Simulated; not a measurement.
**Li2ZnCl4 (Fd-3m):H_Cl (+1), local modes and isotope shifts**

Aim: the vibrational modes that H_Cl brings to Li2ZnCl4 (Fd-3m) at charge +1. Model: a cell of 56 host atoms with 1 Cl taken out and 1 H put in, relaxed beforehand.

Program: an electronic-structure code. Level of theory: plane-wave PAW DFT, PBEsol; finite-displacement force constants among the atoms nearest to a defect, the others at rest; PAW set soft_1. Results are calculated unless marked as measured.

## (1) The structure

The cell holds 56 atoms: 16 Li, 8 Zn, 31 Cl and 1 H. Its edges and angles: a = 10.232 Å, b = 10.232 Å, c = 10.232 Å, α = 90.0°, β = 90.0°, γ = 90.0°. It derives from Li2ZnCl4 (space group Fd-3m). Nearest the centre at fractional (0.378, 0.622, 0.622): H26 at 1.08 Å, Zn22 at 2.79 Å, Li1 at 2.86 Å, Li12 at 2.86 Å, Li6 at 2.86 Å, Cl51 at 3.50 Å, Cl33 at 3.51 Å, Cl56 at 3.51 Å. The cell carries charge +1.

The cell's shortest repeat is 10.2 Å.

## (2) Vibrational modes, charge +1, moment 1

Displacing only the atoms next to the defect is far cheaper than the whole cell and serves for modes that stay there; each atom costs up to six self-consistent solves.

The 5 atoms nearest to the defect's light atom are displaced in turn, the others stay at rest.

File phon.qp1_M1/input.yaml:

```yaml
crystal:
  lattice:
    - [10.23227833, 0.0, 0.0]
    - [0.0, 10.23227833, 0.0]
    - [0.0, 0.0, 10.23227833]
  atoms:
    - { symbol: Li, position: [0.38378706987, 0.34262607425, 0.61594899094] }
    - { symbol: Li, position: [0.37697011931, 0.87824062506, 0.13193465014] }
    - { symbol: Li, position: [0.87619983043, 0.37422272721, 0.12360731566] }
    - { symbol: Li, position: [0.86804958419, 0.87816826635, 0.62288000246] }
    - { symbol: Li, position: [0.37698839179, 0.13251342725, 0.87768780477] }
    - { symbol: Li, position: [0.38379438601, 0.6165036782, 0.34203196964] }
    - { symbol: Li, position: [0.87621387542, 0.12418999085, 0.37363625536] }
    - { symbol: Li, position: [0.86814308963, 0.6234712385, 0.87758757463] }
    - { symbol: Li, position: [0.12216913812, 0.13219869855, 0.62290958264] }
    - { symbol: Li, position: [0.12219426287, 0.62348397576, 0.13156967599] }
    - { symbol: Li, position: [0.62616808431, 0.12420333419, 0.12365081967] }
    - { symbol: Li, position: [0.65783779023, 0.61649405398, 0.61596240094] }
    - { symbol: Li, position: [0.12474596611, 0.36807526361, 0.87498630004] }
    - { symbol: Li, position: [0.12472250054, 0.87555497207, 0.36748449315] }
    - { symbol: Li, position: [0.62782664666, 0.37261564057, 0.37203278365] }
    - { symbol: Li, position: [0.63243708033, 0.87566618875, 0.87512889301] }
    - { symbol: Zn, position: [-0.00160570953, 0.0020241942, 0.00144048912] }
    - { symbol: Zn, position: [0.00674307192, 0.496816941, 0.49625014834] }
    - { symbol: Zn, position: [0.50354862705, -0.00628077802, 0.49628711949] }
    - { symbol: Zn, position: [0.50355728059, 0.49684489686, -0.00686601936] }
    - { symbol: Zn, position: [0.250381923, 0.25034332756, 0.24977001354] }
    - { symbol: Zn, position: [0.22108992234, 0.77950103092, 0.77890581198] }
    - { symbol: Zn, position: [0.75010061459, 0.25032256225, 0.74938000626] }
    - { symbol: Zn, position: [0.75010083708, 0.74993192361, 0.24974808904] }
    - { symbol: Cl, position: [0.37971127202, 0.12275030095, 0.12219337182] }
    - { symbol: H, position: [0.32092781375, 0.68558058776, 0.68334800934] }
    - { symbol: Cl, position: [0.87764605628, 0.12264932724, 0.62010228025] }
    - { symbol: Cl, position: [0.87766811187, 0.62067167555, 0.12208104664] }
    - { symbol: Cl, position: [0.37222347844, 0.37548596326, 0.8607703395] }
    - { symbol: Cl, position: [0.37221234396, 0.86132352072, 0.37494514927] }
    - { symbol: Cl, position: [0.87424744378, 0.37182972162, 0.37126010985] }
    - { symbol: Cl, position: [0.87389418329, 0.87126642628, 0.87070123441] }
    - { symbol: Cl, position: [0.38030682221, 0.37965247991, 0.37907796186] }
    - { symbol: Cl, position: [0.3793654083, 0.88358071378, 0.88306671564] }
    - { symbol: Cl, position: [0.87918988899, 0.37876074673, 0.87610912973] }
    - { symbol: Cl, position: [0.87917532979, 0.87667561779, 0.37817847802] }
    - { symbol: Cl, position: [0.37154457824, 0.11521014355, 0.62827614663] }
    - { symbol: Cl, position: [0.37155193959, 0.62883919795, 0.11465202559] }
    - { symbol: Cl, position: [0.87104948842, 0.12931485733, 0.12875065869] }
    - { symbol: Cl, position: [0.88520785215, 0.62881968806, 0.62824191355] }
    - { symbol: Cl, position: [0.13898373178, 0.37531652675, 0.62755196722] }
    - { symbol: Cl, position: [0.12912371821, 0.8712764656, 0.12594557647] }
    - { symbol: Cl, position: [0.62855228356, 0.37183321864, 0.12557947109] }
    - { symbol: Cl, position: [0.62487066097, 0.86131677204, 0.6276253455] }
    - { symbol: Cl, position: [0.12911752946, 0.12651595525, 0.87071336724] }
    - { symbol: Cl, position: [0.13899402234, 0.62812624766, 0.37475602632] }
    - { symbol: Cl, position: [0.62854801707, 0.12614805471, 0.37127025287] }
    - { symbol: Cl, position: [0.62490858962, 0.62818917875, 0.86076644799] }
    - { symbol: Cl, position: [0.12368608014, 0.37874674777, 0.12061831026] }
    - { symbol: Cl, position: [0.11700953407, 0.88328308358, 0.62055107659] }
    - { symbol: Cl, position: [0.62074732558, 0.37964212682, 0.6195150093] }
    - { symbol: Cl, position: [0.62168339571, 0.87669768897, 0.12067673789] }
    - { symbol: Cl, position: [0.12368494786, 0.1211923157, 0.37817050829] }
    - { symbol: Cl, position: [0.11710871183, 0.62113480409, 0.88264960905] }
    - { symbol: Cl, position: [0.62169420219, 0.12124035296, 0.87614535667] }
    - { symbol: Cl, position: [0.62074191759, 0.62008663694, 0.37908289765] }
  host:
    repeats: [1, 1, 1]
    atoms:
      - { symbol: Li, position: [0.375, 0.375, 0.625] }
      - { symbol: Li, position: [0.375, 0.875, 0.125] }
      # ... 54 more atoms of the perfect host
total_charge: 1
basis:
  ecutwfc: 420
  xc_grid: 2
hamiltonian:
  xc: pbesol
  pseudopotentials: { kind: paw, paw: { folder: soft_1 }, xc_functional: pbe }
kpoints:
  mp_grid: { grid: [1, 1, 1] }
magnetization:
  spin_polarized: true
  initial_magnetization: 1
  spin_locking: { lock_magnetization: hard }
scf:
  occupations: { method: fermi_dirac, width: 0.01 }
  max_iter: 80
output: {}
checkpoint:
  read: "../qp1_M1.relax_smeared.run"
  write: "../phon.qp1_M1.run"
  compress: false
  write_wavefunctions: false
  write_every: 100000
phonons:
  supercell: [1, 1, 1]
  displaced_sites: [21, 25, 33, 49, 53]
```

Launch:

```bash
$ dft run input.yaml --threads 4 --pin off --max-ram 7536MiB --backend cpu --events-out ev --progress --plain --runs-dir out
```

Numbers of over 12 decimals in the logs are rounded to 6 here.

Log:

```text
[... repeated set-up lines and file paths are left out, and long positions are rounded to six places ...]
Engine: dft, aarch64-unknown-linux-gnu
Pseudopotentials: kind: paw
Pseudopotential: Li, paw, valence charge 3, recommended cutoff 420 eV (normal), soft_1/Li.paw
Pseudopotential: Zn, paw, valence charge 12, recommended cutoff 420 eV (normal), soft_1/Zn.paw
Pseudopotential: Cl, paw, valence charge 7, recommended cutoff 420 eV (normal), soft_1/Cl.paw
Pseudopotential: H, paw, valence charge 1, recommended cutoff 420 eV (normal), soft_1/H.paw
Functional definition: PBEsol
  exchange = pbesol_x
  correlation = pbesol_c
Crystal: 56 atoms, lattice volume = 1071.315 Å³
Basis set: ecut = 420 eV, 20863 PW (Γ), exchange–correlation on 144×144×144 points (8 copies of the dense FFT grid, shifted against one another)
Bands: 237, of which v1, the nominal top of the filled ones, is band 181 counted from 1 (180 counted from 0)
Symmetry: 1 space group operations
k-points: 1
Non-local potential: Li, projectors of the file, l = 0: 3, l = 1: 2, l = 2: 1
Non-local potential: Zn, projectors of the file, l = 0: 2, l = 1: 2, l = 2: 3, l = 3: 1
Non-local potential: Cl, projectors of the file, l = 0: 2, l = 1: 2, l = 2: 1
Non-local potential: H, projectors of the file, l = 0: 2, l = 1: 1
PAW form: soft (Blöchl's): semilocal exchange-correlation on the pseudo side does not see the compensation charge
PAW frozen core: Zn, regenerated for the run's functional, and the local potential with it (the file was generated under x = pbe(κ = 0.804, μ = 0.219515), c = pbe(β = 0.066725))
PAW frozen core: Cl, regenerated for the run's functional, and the local potential with it (the file was generated under x = pbe(κ = 0.804, μ = 0.219515), c = pbe(β = 0.066725))
PAW one-centre angular grid: Li, 110 points (default); XC on 64 Gauss nodes
PAW one-centre angular grid: Zn, 590 points (default); XC on 64 Gauss nodes
PAW one-centre angular grid: Cl, 110 points (default); XC on 64 Gauss nodes
PAW one-centre angular grid: H, 110 points (default); XC on 64 Gauss nodes
Initial density: read from a saved state, or passed on in memory by an earlier SCF of this step, an earlier step, the calling program or the single point that the run made first
Stability of the state it starts from, as read at its close in the collinear treatment: not read negative (Ritz values of 1 − χ₀K, real part plus size of imaginary part, from 0.97 to 1.1, by its mixing steps under no symmetry); [...]
Starting moments: Σ|m| = 1 μB on 56 of 56 sites; this step starts from the density that it was given
Initial wavefunctions: those read from a saved state, or passed on in memory by an earlier step or the calling program
Functional: x = pbesol(κ = 0.804, μ = 0.123457), c = pbesol(β = 0.046)
iter 1 solved again at ethr=8.03e-12 eV; its pass at ethr=3.10e-3 eV (dr2=2.90e-8 eV) is discarded
SCF iter   1: F=—  HF=-62481.322974 eV  |F-HF|=—  |Δ(HF+E_count)|=         —  Δρ=1.03e-6 (↑1.02e-6 ↓1.03e-6)  dr2=2.90e-8  dr2_m=2.05e-10  M=1.000 μB ∫|m|=1.049 μB  β_m=0.30  ethr=8.03e-12  ⟨swp⟩=2.5  Hψ=1324  notcnv=0
preconditioner: auto → Resta (q_TF=auto, 2.276 Å⁻¹)  ε∞=3.7  [insulator: Δε(μ)=1.028 eV  Ē_g=12.535 eV  σ=0.010 eV  W_gap=1.00  n_scr=202 (ndim 8)  ℏωp=20.6 eV  f_vac=0.026  D(μ)=0.00/eV (n_scr^D=0)  ε∞_Penn≈3.7]
spin=Collinear: Resta preconditioning applied to the charge; magnetization (m = ρ↑ − ρ↓) channel mixes plain (no charge-response kernel on spin).
SCF iter   2: F=—  HF=-62481.322974 eV  |F-HF|=—  |Δ(HF+E_count)|=   1.00e-8  Δρ=3.23e-7 (↑3.23e-7 ↓3.13e-7)  dr2=5.67e-9  dr2_m=1.08e-10  M=1.000 μB ∫|m|=1.049 μB  β_m=0.35  ethr=8.03e-12  ⟨swp⟩=2.0  Hψ=617  notcnv=0
[...]
SCF 28 converged in 9 iterations: F = -62481.322963 eV  dr2 = 3.71e-12
[...]
SCF 29 converged in 5 iterations: F = -62481.322961 eV  dr2 = 3.84e-12
[...]
SCF 30 converged in 9 iterations: F = -62481.322960 eV  dr2 = 3.50e-12
[...]
SCF 31 converged in 5 iterations: F = -62481.322963 eV  dr2 = 3.71e-12
SCF converged after 5 iterations
Stability checked in part: among states of this total moment the steps that led to this state did not find it unstable. No probe was made; neither looks for a lower state of another moment (fixed_total_moment; see scf.lower_state_search)
Magnetization: 1.0000 μB (181.0000 up, 180.0000 down)
Absolute magnetization: 1.0516 μB (∫|ρ↑−ρ↓|, with the PAW one-centre terms)
Spin contamination: 0.0030 ħ² per cell (⟨S²⟩ above its minimum at these occupations)
Per-site moments (μB) at R_I (Å): [(3.5187467184289485e-5, 0.962677), (0.000795269, 1.028381), (4.640669600551738e-5, 1.034167), [... 53 left out ...]
Free energy (F): -62481.322974 eV
Harris-Foulkes:  -62481.322974 eV  (|F-HF|=1.46e-11)
Internal energy: -62481.322974 eV  (E = F + TS)
E sigma→0 (E₀):  -62481.322974 eV
Fermi energy:    2.506067 (↑ 4.131348, ↓ 2.502469) eV
--- Per-component energies (eV) ---
  E_band       = -2154.741216
  E_kinetic    = 6178.973311
  E_local      = -28537.947101  (includes V_loc(G=0)·N_el)
  E_nonlocal   = 7258.183477
  E_hartree    = 10440.192126
  E_xc         = -4062.201427
  E_vxc        = -4193.198104  (∫ρ·V_xc dr)
  E_paw        = -35147.387292  (= ΣΔE_a)
  E_vpaw       = -3741.141801  (= ΣTr[D̂ρ^β])
  E_aug_tail   = 0.004678  (compensation charges beyond the density's cutoff)
  E_ewald      = -18619.950991
  E_core_change = 8.810245  (= ΣΔE_core)
  E_smearing   = -0.000000  (= −TS)
  E_closure    = 0.000000  (closes the sum)
  E_deformation_potential = 10.584809  (in the stress; not in F)
  Σ components = -62481.322974   (vs F -62481.322974, Δ=0.00e0)
--- Forces (eV/Å), atoms counted from 1 ---
  atom   1  Li    -0.00013999     0.00059766     0.00019254
  atom   2  Li    -0.00021041    -0.00009267     0.00016458
  [... 3 atoms left out ...]
  atom   6  Li    -0.00014462     0.00012518     0.00095052
  [... 5 atoms left out ...]
  atom  12  Li    -0.00028136    -0.00012004    -0.00019827
  [... 9 atoms left out ...]
  atom  22  Zn    -0.00230135     0.00096181     0.00042213
  [... 3 atoms left out ...]
  atom  26  H      0.00322109    -0.00073238    -0.00137523
  [... 2 atoms left out ...]
  atom  29  Cl     0.00002773    -0.00027128    -0.00012391
  [... 3 atoms left out ...]
  atom  33  Cl     0.00014846    -0.00019600     0.00013749
  [... 14 atoms left out ...]
  atom  48  Cl    -0.00007199    -0.00008852    -0.00010494
  [... 2 atoms left out ...]
  atom  51  Cl    -0.00065214    -0.00008128    -0.00016342
  [... 4 atoms left out ...]
  atom  56  Cl    -0.00049569    -0.00032667     0.00007770
  max |Σ_I F_I| component: 9.57e-6 eV/Å
--- Band table (eV) ---
  k-point 0 ↑: bands = ["-40.8939", "-40.8937", "-40.8933", "-40.8131", [... 229 left out ...] "11.7481", "11.7655", "11.7661", "11.8662"]
  k-point 0 ↓: bands = ["-40.8939", "-40.8937", "-40.8933", "-40.8132", [... 229 left out ...] "11.7583", "11.7698", "11.7702", "11.8841"]
--- Phonons: 30 displaced members + reference (amplitude 0.0025 Å, Σ member SCF iterations 216) ---
  symmetry images taken by strict's conditions (phonons.symmetry_images: auto; settled by no image being taken that strict refuses)
  force constants formed among 5 of 56 sites (Zn 21, H 25, Cl 33, Cl 49, Cl 53); the other 51 at rest. The modes move the named sites alone.
  the frequencies, the zero-point energy and the sums are of the block with the acoustic sum rule laid on its rows. Row sums over every site: 1.6e-4 eV/Å² at the most
  transpose residual: 1.0e-4 eV/Å²
  largest component of a force at the reference: 3.2e-3 eV/Å on a named site, 2.1e-3 eV/Å on a site at rest
  frequencies among the named sites at Γ of the cell (cm⁻¹): -86.55 -81.12 64.21 76.18 76.96 121.36 121.55 126.95 136.39 143.93 143.96 287.40 325.62 325.84 1010.28
  unstable modes among the named sites: 2
  frequencies as built, with no sum rule (cm⁻¹): -86.56 -81.11 64.22 76.18 76.96 121.35 121.54 126.95 136.39 143.93 143.96 287.40 325.62 325.84 1010.26
  zero-point energy: 0.183536 eV/cell   skipped modes (ω ≤ 0): 2, of them read as no rigid motion or as one in doubt: 2 (2.000e0 modes/cell left out, lowest -86.55 cm⁻¹)
  not written: the harmonic force-constant file, the file of eigenvectors (these modes' are written with the force constants), the density of states and the dispersion, which are of every site
```

Run time: 4.6 min. Hardware: 4 threads of Arm Neoverse V2, shared host; peak memory 1.8 GiB; 18 min of CPU time.

In the SCF lines HF is the Harris–Foulkes energy and dr2 the Hartree energy of the density residual, in eV; the loop may stop once dr2 is under the threshold and the program's other checks hold. Hψ counts applications of the Hamiltonian.

Frequencies (cm⁻¹): -87, -81, 64, 76, 77, 121, 122, 127, 136, 144, 144, 287, 326, 326, 1010.

The highest modes, neighbours within 0.3 cm⁻¹ together, with the atoms that hold the largest share of the mass-weighted motion:

```tsv
mode (cm⁻¹)	modes	mostly on	share
1010	1	H26	0.99
326	2	3 Cl atoms	0.61
287	1	3 Cl atoms	0.98
144	2	3 Cl atoms	0.96
136	1	3 Cl atoms	0.92
127	1	3 Cl atoms	1.00
121	2	3 Cl atoms	0.99
77	1	Zn22	0.60
76	1	Zn22	0.60
```

Displacements in the mode at 1010 cm⁻¹, the longest set to 1:

```tsv
atom	x	y	z
H26	-0.59	0.56	0.57
```

The same force constants with one atom's mass changed (harmonic; one of equivalent atoms and modes; a selection: the three modes with most weight on each atom were tried, and rows pass where the shift fits the atom's share). 0.113 u is the muon, whose zero-point motion makes the harmonic value poor.

```tsv
atom	mass (u)	new mass (u)	mode (cm⁻¹)	with the new mass (cm⁻¹)	old over new
Cl34	35.450	36.966	326	323	1.008
Cl34	35.450	36.966	144	142	1.013
Cl50	35.450	36.966	127	126	1.008
Cl34	35.450	36.966	121	120	1.015
H26	1.008	0.113	1010	2999	0.337
H26	1.008	2.014	1010	718	1.407
H26	1.008	3.016	1010	590	1.713
```

## (3) Outcome

| Item | Value |
| --- | --- |
| atoms displaced | 5 |
| highest modes | 1010, 326 (2 modes), 287, 144 (2 modes) cm⁻¹ |
| highest mode lies on | H26, share 0.99 |

The highest mode among the displaced atoms lies at 1010 cm⁻¹, with a share of 0.99 on H26. A mode at -87 cm⁻¹ is imaginary, so the structure is a saddle point among these atoms. More than 3 % above the host's highest zone-centre mode (369 cm⁻¹, from a linear-response run of the host's unit cell, which may be at another functional or a lower cutoff, so it is good to some per cent) lie 1010 cm⁻¹ (H26). A mode above the host's spectrum can't spread into the crystal, and holding atoms can only lower the highest mode, so that one is local unless the host has higher modes off the zone centre. In the relaxed cell the nearest neighbours of H26 are Zn22 at 1.71 Å, Cl34 at 2.94 Å and Cl50 at 2.98 Å. Deuterium moves the 1010 cm⁻¹ mode to 718 cm⁻¹, a ratio of 1.407 against √2 = 1.414 for a hydrogen on a fixed wall. Limits: harmonic modes at zero temperature, the far atoms held, one cell of 56 atoms sampled at the zone centre, and PBEsol's own bond lengths, which move frequencies by a few per cent.

[Logs are printed without paths, hosts, clocks, repeated set-up lines and the standing remarks that a program may print on its own settings, such as how far it seeks lower states.]

[Hosts, paths, dates, database ids (printed as entryN), source tags and the programs' standing remarks are cut or masked in the printed files.]

[For some hosts the program warned that the k-mesh of the response run may be too coarse for force constants and the static dielectric constant; such warnings are not shown here.]
